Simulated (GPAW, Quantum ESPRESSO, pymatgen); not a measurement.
**Na2Te: is the PBEsol cell converged?**

The experiment: a structure determination of Na2Te (Inorganic Chemistry 31 2127 1992; from the Crystallography Open Database) gives coordinates of symmetry Fm-3m and, in the standard setting, a = 7.3000 Å; the temperature isn't stated. Of 1 other database entry left by a screen for date, conditions and known doubts (one for each paper, copies merged, outliers from papers on other subjects dropped), 1 agrees within 0.3 % on the edges; its volume differs by +0.6 %. The edges are given to two decimals, so volume errors under about 0.2 % aren't resolved. The calculations give a static lattice, without the thermal and zero-point expansion that the measured cell holds, so a cell somewhat smaller than measured can be the better one. Before PBEsol is judged against this, how far do numerical settings move its result?

Calculated with Quantum ESPRESSO 7.5; plane-wave DFT, scalar-relativistic, without spin-orbit coupling; levels PBEsol, program as each step says.

This is a report of a sequence of runs, with most program output left out.

### 1. Starting point

The structure is cubic, space group Fm-3m (No. 225). Conventional cell: a = 7.300 Å, b = 7.300 Å, c = 7.300 Å, α = 90.00°, β = 90.00°, γ = 90.00°. Nearest to Na lie 4 Te at 3.16 Å. Nearest to Te lie 8 Na at 3.16 Å. Farther neighbours and most contacts between anions are not listed.

### 2. PBEsol, the base run (Quantum ESPRESSO, GBRV 1.5 ultrasoft)

PBEsol is the base level; it sets the cell against which the other runs are read. The cutoff is 544 eV.

File pw.in:

```
&control
  calculation = 'vc-relax'
  pseudo_dir = './'
  outdir = './tmp'
  disk_io = 'none'
  tstress = .true.
  tprnfor = .true.
  forc_conv_thr = 3.89e-04
  etot_conv_thr = 1.0e-4
  nstep = 60
/
&system
  ibrav = 0
  nat = 3
  ntyp = 2
  ecutwfc = 40
  ecutrho = 240
  occupations = 'smearing'
  smearing = 'fd'
  degauss = 0.00367
/
&electrons
  conv_thr = 1.5e-08
  mixing_beta = 0.4
  electron_maxstep = 120
/
&ions
/
&cell
  press_conv_thr = 0.15
/
ATOMIC_SPECIES
  Na 22.990 na_pbesol_v1.5.uspp.F.UPF
  Te 127.600 te_pbesol_v1.uspp.F.UPF
CELL_PARAMETERS angstrom
  0.00000000 3.65000000 3.65000000
  3.65000000 0.00000000 3.65000000
  3.65000000 3.65000000 0.00000000
ATOMIC_POSITIONS crystal
  Na 0.25000000 0.25000000 0.25000000
  Na 0.75000000 0.75000000 0.75000000
  Te 0.00000000 0.00000000 0.00000000
K_POINTS automatic
  8 8 8 0 0 0
```

Command:

```bash
$ OMP_NUM_THREADS=1 mpirun -n 4 pw.x -nk 4 -in pw.in > pw.x.log
```

It took 34 s on 4 MPI ranks of Arm Neoverse V1, shared host; peak memory 0.35 GiB.

The steps of the relaxation:

```csv
step,energy less that of the first step (eV),largest force (eV/Å),volume (Å³)
1,0.0000,0.0000,97.25
2,-0.0004,0.0000,97.07
3,-0.0009,0.0000,96.79
4,-0.0015,0.0000,96.38
5,-0.0021,0.0000,95.76
6,-0.0021,0.0000,95.41
7,-0.0021,0.0000,95.41
```

```csv
"conventional cell, symmetrised",before,after,change
a (Å),7.300,7.254,-0.6 %
b (Å),7.300,7.254,-0.6 %
c (Å),7.300,7.254,-0.6 %
volume (Å³/atom),32.42,31.80,-1.9 %
```

Final coordinates:

```cif
data_structure
_symmetry_space_group_name_H-M 'P 1'
_symmetry_Int_Tables_number 1
_cell_length_a 5.1290
_cell_length_b 5.1290
_cell_length_c 5.1290
_cell_angle_alpha 60.000
_cell_angle_beta 60.000
_cell_angle_gamma 60.000
_cell_volume 95.41
loop_
_atom_site_label
_atom_site_type_symbol
_atom_site_fract_x
_atom_site_fract_y
_atom_site_fract_z
_atom_site_occupancy
Na1 Na 0.25000 0.25000 0.25000 1
Na2 Na 0.75000 0.75000 0.75000 1
Te3 Te 0.00000 0.00000 0.00000 1
```

Quantum ESPRESSO ends a cell relaxation with one calculation on a basis chosen anew, whose energy isn't comparable with those of the walk. The program keeps the symmetry of the start, so no distortion to lower symmetry was tested.

Conventional cell: a = 7.2536 Å (-0.64 %); volume 31.803 Å³ an atom.

PBEsol: volume error -1.9 %.

### 3. PBEsol, k-mesh 4×4×4

This run takes the base input with another k-mesh, to see whether the cell has converged in Brillouin-zone sampling.

Changes to pw.in since step 2:

```diff
@@ -43,2 +43,2 @@
 K_POINTS automatic
-  8 8 8 0 0 0
+  4 4 4 0 0 0
```

Elapsed: 15 s, on 4 MPI ranks; peak memory 0.34 GiB.

Conventional cell: a = 7.2567 Å (-0.59 %); volume 31.844 Å³ an atom.

PBEsol, k-mesh 4×4×4: volume error -1.8 %, against -1.9 % for PBEsol; the edges move by 0.04 % at most.

### 4. PBEsol, cutoff 735 eV

This run takes the base input with another plane-wave cutoff, for wavefunctions and density alike. Stress converges more slowly with the basis than energy does, so cells feel a low cutoff first.

Changes to pw.in since step 3:

```diff
@@ -15,4 +15,4 @@
   ntyp = 2
-  ecutwfc = 40
-  ecutrho = 240
+  ecutwfc = 54
+  ecutrho = 324
   occupations = 'smearing'
@@ -43,2 +43,2 @@
 K_POINTS automatic
-  4 4 4 0 0 0
+  8 8 8 0 0 0
```

Run time: 58 s. Hardware: 4 MPI ranks; peak memory 0.47 GiB; 3.8 min of CPU time.

Conventional cell: a = 7.2538 Å (-0.63 %); volume 31.806 Å³ an atom.

PBEsol, cutoff 735 eV: volume error -1.9 %, against -1.9 % for PBEsol; the edges move by 0.00 % at most.

### 5. PBEsol, k-mesh 6×6×6

Changes to pw.in since step 4:

```diff
@@ -15,4 +15,4 @@
   ntyp = 2
-  ecutwfc = 54
-  ecutrho = 324
+  ecutwfc = 40
+  ecutrho = 240
   occupations = 'smearing'
@@ -43,2 +43,2 @@
 K_POINTS automatic
-  8 8 8 0 0 0
+  6 6 6 0 0 0
```

It took 21 s on 4 MPI ranks; peak memory 0.34 GiB; 85 s of CPU time.

Conventional cell: a = 7.2537 Å (-0.63 %); volume 31.805 Å³ an atom.

PBEsol, k-mesh 6×6×6: volume error -1.9 %, against -1.9 % for PBEsol; the edges move by 0.00 % at most.

### 6. PBEsol, k-mesh 10×10×10

Changes to pw.in since step 5:

```diff
@@ -43,2 +43,2 @@
 K_POINTS automatic
-  6 6 6 0 0 0
+  10 10 10 0 0 0
```

Run time: 47 s. Hardware: 4 MPI ranks; peak memory 0.36 GiB.

Conventional cell: a = 7.2536 Å (-0.64 %); volume 31.803 Å³ an atom.

PBEsol, k-mesh 10×10×10: volume error -1.9 %, against -1.9 % for PBEsol; the edges move by 0.00 % at most.

### 7. Side by side

```csv
run,Δa (%),ΔV (%),wall time
PBEsol,-0.64,-1.9,34 s
"PBEsol, k-mesh 4×4×4",-0.59,-1.8,15 s
"PBEsol, cutoff 735 eV",-0.63,-1.9,58 s
"PBEsol, k-mesh 6×6×6",-0.63,-1.9,21 s
"PBEsol, k-mesh 10×10×10",-0.64,-1.9,47 s
```

Quantum ESPRESSO times are on 4 MPI ranks of Arm Neoverse V1, shared host.

### 8. What came out

```
measured volume                  : 32.418 Å³ an atom
PBEsol, base settings            : 31.803 Å³ an atom (-1.9 %)
range over the runs of the table : -1.9 to -1.8 %
```

**Reading.** Among the runs of the table, settings move the PBEsol volume by 0.1 points at most (PBEsol, k-mesh 4×4×4) and single edges by 0.04 %, against a volume error of -1.9 % in the base run. A denser mesh and a higher cutoff move no edge by more than 0.01 %. Thermal and zero-point motion add to the measured volume, from a few tenths of a percent in stiff or open networks to a few percent in soft salts, soft metals and crystals of the lightest elements. A static lattice lacks it, so the fair target lies below the measured volume, by an amount that wasn't calculated. The other entries differ from the reference by up to 0.6 % in volume. No run shown here has spin-orbit coupling, which can matter for elements this heavy. The series held 10 more runs that this account leaves out, of which 2 used unsound settings on purpose. Their results may lie outside the ranges given here.

[Logs are printed without paths, hosts, clocks, repeated set-up lines and the standing remarks that a program may print on its own settings, such as how far it seeks lower states.]

[Hosts, paths, dates, database ids (printed as entryN), source tags and the programs' standing remarks are cut or masked in the printed files.]

[Quantum ESPRESSO's closing line is left out.]
